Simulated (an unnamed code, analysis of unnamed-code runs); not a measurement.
# V_Li-O_Cl in LiCl (Fm-3m), charge 0

Aim: the structure, spin and electronic states of V_Li-O_Cl in LiCl (Fm-3m) with charge 0. The model is a cell of 54 host atoms with 1 site emptied and 1 O put on a site of the host.

Main program and level: unnamed code; plane-wave PAW DFT, PBE; relaxation and single points of a defect supercell.

**1. The starting structure**

The cell holds 53 atoms: 26 Li, 26 Cl and 1 O. Cell: a = 10.923 Å, b = 10.923 Å, c = 10.923 Å, α = 60.0°, β = 60.0°, γ = 60.0°. It derives from LiCl (space group Fm-3m). Nearest the centre at fractional (0.583, 0.583, 0.417): O28 at 1.29 Å, Cl32 at 2.88 Å, Cl44 at 2.88 Å, Li35 at 2.88 Å, Li47 at 2.88 Å, Cl34 at 2.88 Å, Cl46 at 2.88 Å, Li45 at 2.88 Å.

Coordinates:

```xyz
53
Lattice="0.0000 7.7238 7.7238 7.7238 0.0000 7.7238 7.7238 7.7238 0.0000" Properties=species:S:1:pos:R:3 pbc="T T T"
Li    0.0000    0.0000    0.0000
Cl    2.5746    2.5746    2.5746
Li    2.5746    2.5746    0.0000
Cl    5.1492    5.1492    2.5746
Li    5.1492    5.1492    0.0000
Cl    7.7238    7.7238    2.5746
Li    2.5746    0.0000    2.5746
Cl    5.1492    2.5746    5.1492
Li    5.1492    2.5746    2.5746
Cl    7.7238    5.1492    5.1492
Li    7.7238    5.1492    2.5746
Cl   10.2984    7.7238    5.1492
Li    5.1492    0.0000    5.1492
Cl    7.7238    2.5746    7.7238
Li    7.7238    2.5746    5.1492
Cl   10.2984    5.1492    7.7238
Li   10.2984    5.1492    5.1492
Cl   12.8730    7.7238    7.7238
Li    0.0000    2.5746    2.5746
Cl    2.5746    5.1492    5.1492
Li    2.5746    5.1492    2.5746
Cl    5.1492    7.7238    5.1492
Li    5.1492    7.7238    2.5746
Cl    7.7238   10.2984    5.1492
Li    2.5746    2.5746    5.1492
Cl    5.1492    5.1492    7.7238
Li    5.1492    5.1492    5.1492
O     7.7238    7.7238    7.7238
Li    7.7238    7.7238    5.1492
Cl   10.2984   10.2984    7.7238
Li    5.1492    2.5746    7.7238
Cl    7.7238    5.1492   10.2984
Li    7.7238    5.1492    7.7238
Cl   10.2984    7.7238   10.2984
Li   10.2984    7.7238    7.7238
Cl   12.8730   10.2984   10.2984
Li    0.0000    5.1492    5.1492
Cl    2.5746    7.7238    7.7238
Li    2.5746    7.7238    5.1492
Cl    5.1492   10.2984    7.7238
Li    5.1492   10.2984    5.1492
Cl    7.7238   12.8730    7.7238
Li    2.5746    5.1492    7.7238
Cl    5.1492    7.7238   10.2984
Li    5.1492    7.7238    7.7238
Cl    7.7238   10.2984   10.2984
Li    7.7238   10.2984    7.7238
Cl   10.2984   12.8730   10.2984
Li    5.1492    5.1492   10.2984
Cl    7.7238    7.7238   12.8730
Cl   10.2984   10.2984   12.8730
Li   10.2984   10.2984   10.2984
Cl   12.8730   12.8730   12.8730
```

The host's dielectric constants go in as inputs: 3.15 for the electrons alone, 9.35 with the ions, computed on the host (DFPT, PBEsol, on the LDA cell), and a cell off the functional's own equilibrium shifts the ionic part.

The cell's shortest repeat is 10.9 Å.

**2. Relaxing the atoms, PBE**

Random displacements of about 0.05 Å break the site symmetry at the start, so that the relaxation can reach a distorted minimum if there is one. Forces are taken at the zone centre alone.

Input file q0.relax_smeared/input.yaml:

```yaml
crystal:
  lattice:
    - [0.0, 2.57460719, 2.57460719]
    - [2.57460719, 0.0, 2.57460719]
    - [2.57460719, 2.57460719, 0.0]
  atoms:
    - { symbol: Li, position: [0.0, 0.0, 0.0] }
    - { symbol: Cl, position: [0.5, 0.5, 0.5] }
  supercell: [3, 3, 3]
  defects: [{ vacancy: 50 }, { substitution: { at: 27, symbol: O } }]
basis:
  ecutwfc: 420
  xc_grid: 2
hamiltonian:
  xc: pbe
  pseudopotentials: { kind: paw, paw: { folder: soft_1 } }
kpoints:
  mp_grid: { grid: [1, 1, 1] }
scf:
  occupations: { method: fermi_dirac, width: 0.01 }
  max_iter: 60
output:
  forces: true
  charged_corrections:
    epsilon: 3.15
    static_epsilon: 9.35
    defect_position: [0.583333, 0.583333, 0.416667]
relax:
  f_tol: 0.01
  max_steps: 80
  random_displacement: { amplitude: 0.05, seed: 6704 }
checkpoint:
  write: "../q0.relax_smeared.run"
  compress: false
  write_wavefunctions: true
  write_every: 100000
```

Run with:

```
$ dft run input.yaml --threads 4 --pin off --max-ram 7536MiB --backend cpu --events-out ev --progress --plain --runs-dir out
```

Numbers of over 12 decimals in the logs are rounded to 6 here.

Log:

```text
[... repeated set-up lines and file paths are left out, and long positions are rounded to six places ...]
Engine: dft, aarch64-unknown-linux-gnu
Pseudopotentials: kind: paw
Pseudopotential: Li, paw, valence charge 3, recommended cutoff 420 eV (normal), soft_1/Li.paw
Pseudopotential: Cl, paw, valence charge 7, recommended cutoff 420 eV (normal), soft_1/Cl.paw
Pseudopotential: O, paw, valence charge 6, recommended cutoff 420 eV (normal), soft_1/O.paw
Functional definition: PBE
  parameter kappa = 0.804
  parameter beta = 0.066725
  exchange = pbe_x(kappa = kappa, mu = beta*pi^2/3)
  correlation = pbe_c(beta = beta)
Crystal: 53 atoms, lattice volume = 921.567 Å³
Basis set: ecut = 420 eV, 18053 PW (Γ), exchange–correlation on 150×150×150 points (8 copies of the dense FFT grid, shifted against one another)
Bands: 186, of which v1, the nominal top of the filled ones, is band 133 counted from 1 (132 counted from 0)
Symmetry: 1 space group operations
k-points: 1
Non-local potential: Li, projectors of the file, l = 0: 3, l = 1: 2, l = 2: 1
Non-local potential: Cl, projectors of the file, l = 0: 2, l = 1: 2, l = 2: 1
Non-local potential: O, projectors of the file, l = 0: 2, l = 1: 2, l = 2: 1
PAW form: soft (Blöchl's): semilocal exchange-correlation on the pseudo side does not see the compensation charge
PAW one-centre angular grid: Li, 110 points (default); XC on 96 Gauss nodes
PAW one-centre angular grid: Cl, 110 points (default); XC on 64 Gauss nodes
PAW one-centre angular grid: O, 110 points (default); XC on 64 Gauss nodes
Initial density: superposition of atomic densities (chi_scale 0.1, normalization cell, long waves kept (reshape's long-wave potential 0.21 eV rms))
Initial wavefunctions: pseudopotential atomic-orbital guess
Functional: x = pbe(κ = 0.804, μ = 0.219515), c = pbe(β = 0.066725)
SCF iter   1: F=—  HF=-34043.984032 eV  |F-HF|=—  |Δ(HF+E_count)|=         —  Δρ=4.35e-2  dr2=1.58e1  ethr=3.10e-3  ⟨swp⟩=7.0  Hψ=855  notcnv=0  defer=33
preconditioner: auto → Resta (q_TF=auto, 2.218 Å⁻¹)  ε∞=3.0  [insulator: Δε(μ)=0.240 eV  Ē_g=12.544 eV  σ=0.010 eV  W_gap=1.00  n_scr=168 (ndim 8)  ℏωp=17.9 eV  f_vac=0.001  D(μ)=0.00/eV (n_scr^D=0)  ε∞_Penn≈3.0]
SCF iter   2: F=—  HF=-34047.034067 eV  |F-HF|=—  |Δ(HF+E_count)|=    3.05e0  Δρ=5.08e-2  dr2=3.35e1  ethr=3.10e-3  ⟨swp⟩=3.0  Hψ=332  notcnv=0  defer=43
SCF iter   3: F=—  HF=-34043.411576 eV  |F-HF|=—  |Δ(HF+E_count)|=    3.62e0  Δρ=2.96e-2  dr2=5.85e0  ethr=3.10e-3  ⟨swp⟩=2.0  Hψ=329  notcnv=0  defer=43
SCF iter   4: F=—  HF=-34043.192480 eV  |F-HF|=—  |Δ(HF+E_count)|=   2.19e-1  Δρ=1.94e-2  dr2=4.57e0  ethr=2.20e-3  ⟨swp⟩=2.0  Hψ=253  notcnv=0  defer=43
SCF iter   5: F=—  HF=-34043.275485 eV  |F-HF|=—  |Δ(HF+E_count)|=   8.30e-2  Δρ=2.54e-2  dr2=2.49e0  ethr=1.72e-3  ⟨swp⟩=1.0  Hψ=214  notcnv=0  defer=43
SCF iter   6: F=—  HF=-34043.305290 eV  |F-HF|=—  |Δ(HF+E_count)|=   2.98e-2  Δρ=2.96e-2  dr2=1.86e1  ethr=9.35e-4  ⟨swp⟩=1.0  Hψ=143  notcnv=0  defer=43  recentre
SCF iter   7: F=—  HF=-34043.246785 eV  |F-HF|=—  |Δ(HF+E_count)|=   5.85e-2  Δρ=2.78e-2  dr2=3.70e0  ethr=9.35e-4  ⟨swp⟩=1.0  Hψ=214  notcnv=0  defer=43
SCF iter   8: F=—  HF=-34043.156973 eV  |F-HF|=—  |Δ(HF+E_count)|=   8.98e-2  Δρ=2.45e-2  dr2=2.18e0  ethr=9.35e-4  ⟨swp⟩=1.0  Hψ=143  notcnv=0  defer=43
SCF iter   9: F=—  HF=-34043.096099 eV  |F-HF|=—  |Δ(HF+E_count)|=   6.09e-2  Δρ=1.92e-2  dr2=1.24e0  ethr=8.19e-4  ⟨swp⟩=1.0  Hψ=143  notcnv=0  defer=43
SCF iter  10: F=—  HF=-34043.076736 eV  |F-HF|=—  |Δ(HF+E_count)|=   1.94e-2  Δρ=1.04e-2  dr2=9.05e-1  ethr=4.64e-4  ⟨swp⟩=1.0  Hψ=143  notcnv=0  defer=43
SCF iter  11: F=—  HF=-34043.057609 eV  |F-HF|=—  |Δ(HF+E_count)|=   1.91e-2  Δρ=1.17e-2  dr2=7.51e-1  ethr=3.40e-4  ⟨swp⟩=1.0  Hψ=214  notcnv=0  defer=43
SCF iter  12: F=—  HF=-34043.059780 eV  |F-HF|=—  |Δ(HF+E_count)|=   2.17e-3  Δρ=1.13e-2  dr2=4.63e-1  ethr=2.82e-4  ⟨swp⟩=1.0  Hψ=143  notcnv=0  defer=43
SCF iter  13: F=—  HF=-34043.043451 eV  |F-HF|=—  |Δ(HF+E_count)|=   1.63e-2  Δρ=7.72e-3  dr2=2.52e-1  ethr=1.74e-4  ⟨swp⟩=1.0  Hψ=143  notcnv=0  defer=43
SCF iter  14: F=—  HF=-34043.035260 eV  |F-HF|=—  |Δ(HF+E_count)|=   8.19e-3  Δρ=3.95e-3  dr2=1.54e-1  ethr=9.46e-5  ⟨swp⟩=1.0  Hψ=143  notcnv=0  defer=43
SCF iter  15: F=—  HF=-34043.032984 eV  |F-HF|=—  |Δ(HF+E_count)|=   2.28e-3  Δρ=1.01e-2  dr2=6.59e-1  ethr=5.77e-5  ⟨swp⟩=2.0  Hψ=154  notcnv=0  defer=43  recentre
SCF iter  16: F=—  HF=-34043.030521 eV  |F-HF|=—  |Δ(HF+E_count)|=   2.46e-3  Δρ=7.28e-3  dr2=6.06e-1  ethr=5.77e-5  ⟨swp⟩=1.0  Hψ=143  notcnv=0  defer=43
SCF iter  17: F=—  HF=-34043.024572 eV  |F-HF|=—  |Δ(HF+E_count)|=   5.95e-3  Δρ=3.08e-3  dr2=6.03e-2  ethr=5.77e-5  ⟨swp⟩=1.0  Hψ=143  notcnv=0  defer=43
SCF iter  18: F=—  HF=-34043.024271 eV  |F-HF|=—  |Δ(HF+E_count)|=   3.01e-4  Δρ=2.15e-3  dr2=7.26e-2  ethr=2.27e-5  ⟨swp⟩=1.0  Hψ=143  notcnv=0  defer=43
SCF iter  19: F=—  HF=-34043.023801 eV  |F-HF|=—  |Δ(HF+E_count)|=   4.70e-4  Δρ=8.44e-4  dr2=6.65e-3  ethr=2.27e-5  ⟨swp⟩=1.0  Hψ=143  notcnv=0  defer=43
SCF iter  20: F=—  HF=-34043.024114 eV  |F-HF|=—  |Δ(HF+E_count)|=   3.13e-4  Δρ=1.71e-3  dr2=5.35e-2  ethr=2.50e-6  ⟨swp⟩=1.0  Hψ=143  notcnv=0  defer=43  recentre
SCF iter  21: F=—  HF=-34043.023875 eV  |F-HF|=—  |Δ(HF+E_count)|=   2.39e-4  Δρ=1.11e-3  dr2=1.44e-2  ethr=2.50e-6  ⟨swp⟩=1.0  Hψ=214  notcnv=0  defer=43
SCF iter  22: F=—  HF=-34043.023858 eV  |F-HF|=—  |Δ(HF+E_count)|=   1.71e-5  Δρ=4.84e-4  dr2=7.86e-4  ethr=2.50e-6  ⟨swp⟩=1.0  Hψ=143  notcnv=0  defer=43
SCF iter  23: F=—  HF=-34043.023600 eV  |F-HF|=—  |Δ(HF+E_count)|=   2.58e-4  Δρ=3.40e-4  dr2=2.06e-3  ethr=2.96e-7  ⟨swp⟩=1.0  Hψ=143  notcnv=0  defer=43
SCF iter  24: F=—  HF=-34043.023594 eV  |F-HF|=—  |Δ(HF+E_count)|=   5.91e-6  Δρ=1.50e-4  dr2=1.59e-4  ethr=2.96e-7  ⟨swp⟩=1.0  Hψ=143  notcnv=0  defer=43
SCF iter  25: F=—  HF=-34043.023595 eV  |F-HF|=—  |Δ(HF+E_count)|=   4.79e-7  Δρ=1.84e-4  dr2=1.38e-4  ethr=5.96e-8  ⟨swp⟩=1.0  Hψ=143  notcnv=0  defer=43
SCF iter  26: F=—  HF=-34043.023594 eV  |F-HF|=—  |Δ(HF+E_count)|=   8.45e-7  Δρ=1.88e-4  dr2=1.88e-4  ethr=5.17e-8  ⟨swp⟩=1.0  Hψ=143  notcnv=0  defer=43
SCF iter  27: F=—  HF=-34043.023591 eV  |F-HF|=—  |Δ(HF+E_count)|=   2.93e-6  Δρ=1.57e-4  dr2=1.48e-4  ethr=5.17e-8  ⟨swp⟩=1.0  Hψ=143  notcnv=0  defer=43
SCF iter  28: F=—  HF=-34043.023589 eV  |F-HF|=—  |Δ(HF+E_count)|=   1.59e-6  Δρ=5.96e-5  dr2=2.26e-5  ethr=5.17e-8  ⟨swp⟩=1.0  Hψ=143  notcnv=0  defer=43
SCF iter  29: F=—  HF=-34043.023588 eV  |F-HF|=—  |Δ(HF+E_count)|=   9.05e-7  Δρ=3.29e-5  dr2=1.13e-5  ethr=8.51e-9  ⟨swp⟩=1.0  Hψ=143  notcnv=0  defer=43
SCF iter  30: F=—  HF=-34043.023588 eV  |F-HF|=—  |Δ(HF+E_count)|=   3.82e-7  Δρ=2.09e-5  dr2=5.38e-6  ethr=4.25e-9  ⟨swp⟩=1.0  Hψ=143  notcnv=0  defer=43
SCF iter  31: F=-34043.023587 eV  HF=-34043.023588 eV  |F-HF|=1.14e-6  |Δ(HF+E_count)|=   2.38e-7  Δρ=1.42e-5  dr2=1.90e-6  ethr=9.40e-10  ⟨swp⟩=3.0  Hψ=487  notcnv=0
SCF 1 converged in 31 iterations: F = -34043.023587 eV  dr2 = 1.90e-6
  greatest PAW one-centre occupation: 1.000 electrons in one spin orbital (limit 2), on the Li atom at site 46 (counted from 0), in its partial waves of l = 0
relax step   1: F+E_penalty+E_count = -34043.02358659 eV  Δ(F+E_penalty+E_count) = +0.000e0 eV  max|allowed force component| = 4.941e-1 eV/Å  Δτ_max = 0.0000 Å  (31 SCF iters, dr2 threshold 2.50e-6 eV, accepted)
[... the SCF cycles and remarks between the steps are left out from here to the last step ...]
relax step   2: F+E_penalty+E_count = -34043.37022161 eV  Δ(F+E_penalty+E_count) = -3.466e-1 eV  max|allowed force component| = 3.079e-1 eV/Å  Δτ_max = 0.1950 Å  (20 SCF iters, dr2 threshold 1.53e-5 eV, accepted)
relax step   3: F+E_penalty+E_count = -34043.51403136 eV  Δ(F+E_penalty+E_count) = -1.438e-1 eV  max|allowed force component| = 2.096e-1 eV/Å  Δτ_max = 0.1948 Å  (27 SCF iters, dr2 threshold 5.93e-6 eV, accepted)
relax step   4: F+E_penalty+E_count = -34043.58397278 eV  Δ(F+E_penalty+E_count) = -6.994e-2 eV  max|allowed force component| = 1.676e-1 eV/Å  Δτ_max = 0.1014 Å  (22 SCF iters, dr2 threshold 1.71e-5 eV, accepted)
relax step   5: F+E_penalty+E_count = -34043.69436776 eV  Δ(F+E_penalty+E_count) = -1.104e-1 eV  max|allowed force component| = 1.772e-1 eV/Å  Δτ_max = 0.1954 Å  (19 SCF iters, dr2 threshold 1.30e-5 eV, accepted)
relax step   6: F+E_penalty+E_count = -34043.75259886 eV  Δ(F+E_penalty+E_count) = -5.823e-2 eV  max|allowed force component| = 4.864e-1 eV/Å  Δτ_max = 0.1951 Å  (15 SCF iters, dr2 threshold 2.01e-5 eV, accepted)
relax step   7: F+E_penalty+E_count = -34043.84212657 eV  Δ(F+E_penalty+E_count) = -8.953e-2 eV  max|allowed force component| = 2.617e-1 eV/Å  Δτ_max = 0.2000 Å  (17 SCF iters, dr2 threshold 1.00e-4 eV, accepted)
relax step   8: F+E_penalty+E_count = -34043.82285126 eV  Δ(F+E_penalty+E_count) = +1.928e-2 eV  max|allowed force component| = 5.491e-1 eV/Å  Δτ_max = 0.1953 Å  (16 SCF iters, dr2 threshold 1.98e-5 eV, rejected (line search))
relax step   9: F+E_penalty+E_count = -34043.86768153 eV  Δ(F+E_penalty+E_count) = -2.555e-2 eV  max|allowed force component| = 1.509e-2 eV/Å  Δτ_max = 0.0976 Å  (19 SCF iters, accepted)
iter 1 solved again at ethr=6.55e-4 eV; its pass at ethr=3.10e-3 eV (dr2=1.74e0 eV) is discarded
SCF iter   1: F=—  HF=-34043.891937 eV  |F-HF|=—  |Δ(HF+E_count)|=         —  Δρ=1.02e-2  dr2=1.75e0  ethr=6.55e-4  ⟨swp⟩=1.0  Hψ=590  notcnv=0  defer=13
SCF iter   2: F=—  HF=-34043.959595 eV  |F-HF|=—  |Δ(HF+E_count)|=   6.77e-2  Δρ=2.06e-2  dr2=5.04e0  ethr=6.55e-4  ⟨swp⟩=1.0  Hψ=143  notcnv=0  defer=13  recentre
SCF iter   3: F=—  HF=-34043.872896 eV  |F-HF|=—  |Δ(HF+E_count)|=   8.67e-2  Δρ=1.54e-3  dr2=4.05e-2  ethr=6.55e-4  ⟨swp⟩=1.0  Hψ=143  notcnv=0  defer=13
SCF iter   4: F=—  HF=-34043.870200 eV  |F-HF|=—  |Δ(HF+E_count)|=   2.70e-3  Δρ=1.24e-3  dr2=2.28e-2  ethr=1.52e-5  ⟨swp⟩=1.0  Hψ=143  notcnv=0  defer=43
SCF iter   5: F=—  HF=-34043.871565 eV  |F-HF|=—  |Δ(HF+E_count)|=   1.37e-3  Δρ=2.37e-3  dr2=1.12e-1  ethr=8.58e-6  ⟨swp⟩=2.0  Hψ=235  notcnv=0  defer=43  recentre
SCF iter   6: F=—  HF=-34043.869294 eV  |F-HF|=—  |Δ(HF+E_count)|=   2.27e-3  Δρ=7.69e-4  dr2=4.22e-3  ethr=8.58e-6  ⟨swp⟩=1.0  Hψ=214  notcnv=0  defer=43
SCF iter   7: F=—  HF=-34043.869233 eV  |F-HF|=—  |Δ(HF+E_count)|=   6.08e-5  Δρ=8.01e-4  dr2=6.42e-3  ethr=1.59e-6  ⟨swp⟩=2.0  Hψ=248  notcnv=0  defer=43
SCF iter   8: F=—  HF=-34043.869064 eV  |F-HF|=—  |Δ(HF+E_count)|=   1.69e-4  Δρ=4.65e-4  dr2=2.34e-3  ethr=1.59e-6  ⟨swp⟩=1.0  Hψ=143  notcnv=0  defer=43
SCF iter   9: F=—  HF=-34043.869017 eV  |F-HF|=—  |Δ(HF+E_count)|=   4.74e-5  Δρ=1.17e-4  dr2=1.51e-4  ethr=8.80e-7  ⟨swp⟩=1.0  Hψ=143  notcnv=0  defer=43
SCF iter  10: F=—  HF=-34043.869027 eV  |F-HF|=—  |Δ(HF+E_count)|=   9.89e-6  Δρ=8.68e-5  dr2=9.19e-5  ethr=5.68e-8  ⟨swp⟩=1.0  Hψ=143  notcnv=0  defer=43
SCF iter  11: F=—  HF=-34043.868770 eV  |F-HF|=—  |Δ(HF+E_count)|=   2.57e-4  Δρ=1.13e-5  dr2=1.41e-6  ethr=3.45e-8  ⟨swp⟩=1.0  Hψ=143  notcnv=0  defer=43
SCF iter  12: F=—  HF=-34043.868770 eV  |F-HF|=—  |Δ(HF+E_count)|=   3.24e-8  Δρ=4.58e-6  dr2=1.17e-7  ethr=5.30e-10  ⟨swp⟩=1.0  Hψ=143  notcnv=0  defer=43
SCF iter  13: F=-34043.868770 eV  HF=-34043.868770 eV  |F-HF|=6.52e-8  |Δ(HF+E_count)|=   5.97e-9  Δρ=2.64e-6  dr2=8.24e-8  ethr=3.76e-11  ⟨swp⟩=4.0  Hψ=511  notcnv=0
SCF 10 converged in 13 iterations: F = -34043.868770 eV  dr2 = 8.24e-8
relax step  10: F+E_penalty+E_count = -34043.86876994 eV  Δ(F+E_penalty+E_count) = -1.088e-3 eV  max|allowed force component| = 5.290e-3 eV/Å  Δτ_max = 0.0263 Å  (13 SCF iters, accepted)
NSCF: frozen V_eff on 1 k-points
the band table was solved once a step of the walk had ended and its energy, with any forces and stress, was formed, with the checks that follow a solve (1062 applications of the Hamiltonian). They found nothing against the state; [...]
SCF converged after 13 iterations
Free energy (F): -34043.868770 eV
Harris-Foulkes:  -34043.868770 eV  (|F-HF|=6.52e-8)
Internal energy: -34043.833129 eV  (E = F + TS)
E sigma→0 (E₀):  -34043.850950 eV
Entropy (-TS):   -0.035641 eV (-0.672 meV/atom)
Fermi energy:    1.436791 eV
--- Per-component energies (eV) ---
  E_band       = -2789.515165
  E_kinetic    = 4582.436904
  E_local      = -9259.882501  (includes V_loc(G=0)·N_el)
  E_nonlocal   = 351.521381
  E_hartree    = 2778.402727
  E_xc         = -3116.871055
  E_vxc        = -3444.241898  (∫ρ·V_xc dr)
  E_paw        = -17927.794599  (= ΣΔE_a)
  E_vpaw       = -576.160975  (= ΣTr[D̂ρ^β])
  E_aug_tail   = 0.010071  (compensation charges beyond the density's cutoff)
  E_ewald      = -11451.656056
  E_smearing   = -0.035641  (= −TS)
  E_closure    = -0.000000  (closes the sum)
  Σ components = -34043.868770   (vs F -34043.868770, Δ=0.00e0)
--- Forces (eV/Å), atoms counted from 1 ---
  atom   1  Li     0.00083547     0.00208389     0.00493008
  atom   2  Cl     0.00046086     0.00204202    -0.00085757
  [... 25 atoms left out ...]
  atom  28  O     -0.00243342    -0.00409034    -0.00374677
  [... 3 atoms left out ...]
  atom  32  Cl    -0.00067661     0.00000955     0.00039634
  atom  33  Li    -0.00280434     0.00273052     0.00197283
  atom  34  Cl     0.00052393    -0.00139635    -0.00148669
  atom  35  Li    -0.00180176     0.00441958     0.00006230
  [... 8 atoms left out ...]
  atom  44  Cl     0.00055152    -0.00146614    -0.00191303
  atom  45  Li     0.00158751    -0.00213621     0.00120628
  atom  46  Cl    -0.00063849     0.00024104    -0.00255319
  atom  47  Li     0.00529026    -0.00048381    -0.00218391
  [... 4 atoms left out ...]
  atom  52  Li     0.00060652     0.00008894     0.00093359
  [... 1 atom left out ...]
  max |Σ_I F_I| component: 7.65e-6 eV/Å
--- Band table (eV) ---
  k-point 0: bands = ["-42.3098", "-42.3093", "-42.3088", "-42.3081", [... 178 left out ...] "11.5397", "11.6333", "11.6882", "11.6895"]
--- Relaxed structure (10 steps of the walk, 9 accepted, 0 SCFs on fresh bases) ---
  F+E_penalty+E_count = -34043.86876994 eV   max|allowed force component| = 5.290e-3 eV/Å
  atoms:
    - { symbol: Li, position: [0.001385, 0.002151, -0.001145] }
    - { symbol: Cl, position: [0.166131, 0.166815, 0.168543] }
    [... 25 atoms left out ...]
    - { symbol: O, position: [0.484163, 0.484815, 0.516305] }
    [... 3 atoms left out ...]
    - { symbol: Cl, position: [0.495087, 0.839081, 0.162066] }
    - { symbol: Li, position: [0.372080, 0.628485, 0.372815] }
    - { symbol: Cl, position: [0.495236, 0.838887, 0.505198] }
    - { symbol: Li, position: [0.372556, 0.628779, 0.627630] }
    [... 8 atoms left out ...]
    - { symbol: Cl, position: [0.838365, 0.495844, 0.162149] }
    - { symbol: Li, position: [0.627866, 0.373067, 0.372619] }
    - { symbol: Cl, position: [0.838360, 0.495756, 0.505275] }
    - { symbol: Li, position: [0.628406, 0.373619, 0.627101] }
    [... 4 atoms left out ...]
    - { symbol: Li, position: [0.666124, 0.666719, 0.660079] }
    [... 1 atom left out ...]
```

Run time: 65 s. Hardware: 4 threads of Arm Neoverse V1, shared host; peak memory 0.94 GiB.

Relaxation path:

```tsv
step	energy less that of the first step (eV)	largest force component (eV/Å)
1	0.0000	0.4941
2	-0.3466	0.3079
3	-0.4904	0.2096
4	-0.5604	0.1676
5	-0.6708	0.1772
6	-0.7290	0.4864
7	-0.8185	0.2617
8	-0.7993	0.5491
9	-0.8441	0.0151
10	-0.8452	0.0053
```

Relaxation step 8 was tried and not accepted.

The atoms that moved most (Å, from the sites as typed, ahead of the random displacement, the mean shift of all atoms taken out):

```tsv
atom	dx	dy	dz	length
Li47	-0.003	-0.604	0.013	0.604
Li35	-0.602	-0.002	0.007	0.602
Li45	0.602	0.001	0.004	0.602
Li33	0.002	0.601	0.001	0.601
O28	0.000	0.001	-0.243	0.243
Li29	-0.001	-0.004	0.192	0.192
Li49	0.060	0.060	-0.007	0.085
Li21	-0.059	0.059	-0.006	0.084
```

The largest force component ends at 0.0053 eV/Å, within the tolerance of 0.01 eV/Å. The energy fell by 0.85 eV, counted from the randomly displaced start.

The atoms nearest to the centre after the run:

```tsv
atom	distance (Å)
O28	1.527
Li45	2.345
Li47	2.348
Li33	2.351
Li35	2.356
Cl44	2.942
Cl32	2.947
Cl46	2.953
Cl34	2.956
```

[end of part 1 of 2]

[Logs are printed without paths, hosts, clocks, repeated set-up lines and the standing remarks that a program may print on its own settings, such as how far it seeks lower states.]

[Hosts, paths, dates, database ids (printed as entryN), source tags and the programs' standing remarks are cut or masked in the printed files.]

[A defect's name tells the site on which it was built; relaxed atoms can leave that site.]

[For some hosts the program warned that the k-mesh of the response run may be too coarse for force constants and the static dielectric constant; such warnings are not shown here.]
